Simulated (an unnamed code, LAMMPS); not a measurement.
## Zn2+ BF4- in dimethoxyethane and tetrahydrofuran at 440 K (85 atoms): a reference run and its variants

Density of this cell: 1.11 g/cm³. The cell holds 85 atoms: 20 C, 8 O, 46 H, 2 B, 8 F and 1 Zn. Its edges and angles: a = 9.913 Å, b = 9.913 Å, c = 9.913 Å, α = 90.0°, β = 90.0°, γ = 90.0°. 3 dimethoxyethane, 2 tetrahydrofuran, 1 Zn2+, 2 BF4- placed at random, at 1.11 g/cm³; overlaps pushed apart, then 10 ps at 550 K with stiff harmonic cages for PF6 and BF4 with UFF radii; divalent ions of Li, Roberts, Chakravorty and Merz (J. Chem. Theory Comput. 9, 2733 (2013)); MMFF94 bonds, angles, torsions, charges and radii (Halgren, J. Comput. Chem. 17, 490 (1996)) in harmonic and 12-6 forms; charges of ions scaled by 0.8. Snapshot after 30 ps at 440 K and fixed volume.

Geometry: as built.

Reference run: Kohn-Sham DFT, PBE+D4, PAW (set soft_2), plane waves (unnamed code), cutoff 420 eV, Γ point, fixed occupations.

```
r.m.s. force component                           : 0.9839 eV/Å
pressure                                         : 2.362 GPa
gap (highest filled to lowest empty level) : 4.175 eV
SCF cycles                                       : 10
time                                             : 5.4 s on 8 threads of Arm Neoverse V2, shared host
```

Variants, in no order:
A. k-mesh 2×2×2
B. cutoff 200 eV
C. functional HSE06+D4
D. basis.ecutwfc = "500 eV" and scf.initial_density.chi_scale = 0.3
E. own harder PAW set (1050 eV)

**Question.** Rank the variants by how far their forces lie from the reference's, least first.

A, D, E, C, B.

```
                                                            variant  Δ force, r.m.s. (meV/Å)  share of r.m.s. force (%)
                                                    A. k-mesh 2×2×2                     2.65                      0.270
D. basis.ecutwfc = "500 eV" and scf.initial_density.chi_scale = 0.3                     4.41                      0.449
                                    E. own harder PAW set (1050 eV)                     9.20                      0.935
                                             C. functional HSE06+D4                      210                       21.3
                                                   B. cutoff 200 eV                      644                       65.5
```

[Logs are printed without paths, hosts, clocks, repeated set-up lines and the standing remarks that a program may print on its own settings, such as how far it seeks lower states.]

[Hosts, paths, dates, database ids (printed as entryN), source tags and the programs' standing remarks are cut or masked in the printed files.]

[The MMFF94 radii named for the starting cell were scaled by 0.96; in molecules described by MMFF94, hydrogen bound to N, O or S took a small fixed 12-6 site in their place.]
